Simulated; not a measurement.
Computed results, one entry a study.

### Cubic perovskite-type RbCaH3, size series (1715 atoms): a single point

The cell holds 1715 atoms: 343 Rb, 343 Ca and 1029 H. Cell: a = 31.829 Å, b = 31.829 Å, c = 31.829 Å, α = 90.0°, β = 90.0°, γ = 90.0°. It derives from RbCaH3 (cubic perovskite-type), repeated 7×7×7. cubic perovskite-type RbCaH3 (cell 4.547, 4.547, 4.547, 90, 90, 90), 7 x 7 x 7 conventional cells; every coordinate displaced by a Gaussian of 0.05 A.

```yaml
method: Kohn-Sham DFT, PBE, PAW (set soft_2), localised support functions (medium) (and 3 further levels or steps)
program: unnamed code
settings_of_one_run: cutoff 420 eV, 1×1×1 k-mesh, Gaussian occupations, smearing width 0.05 eV, threads 32, outputs asked (dos, forces, populations, stress, write_density, write_potential), repeats 1×1×1, support accuracy medium, density matrix full, support spacing 0.237286 Å, support radius 3.99036 Å
cost: 4 runs, 96 s in all on 1 × NVIDIA GB200 with 32 threads of Arm Neoverse V2, shared host (the runs of this entry)
notes: One k-point samples the zone, so gaps and level spacings can miss the band edges. The program’s warnings: band table not solved further and symmetry auto disabled.
free_energy_per_atom: -1026.7406 eV/atom
density: 2.271 g/cm³
pressure: 0.02228 GPa
r_m_s_force_component: 0.2046 eV/Å
spacing_of_highest_filled_and_lowest_empty_level: 2.937 eV
wall_time_of_the_4_dft_runs: 96 s
```

The highest filled and lowest empty levels differ by 2.94 eV (at Γ alone); a semilocal functional tends to put such gaps too low. With the cutoffs above, all Ca atoms have 6, all H atoms have 6 and all Rb atoms have 12 bonded neighbours.

[Logs are printed without paths, hosts, clocks, repeated set-up lines and the standing remarks that a program may print on its own settings, such as how far it seeks lower states.]

[Hosts, paths, dates, database ids (printed as entryN), source tags and the programs' standing remarks are cut or masked in the printed files.]
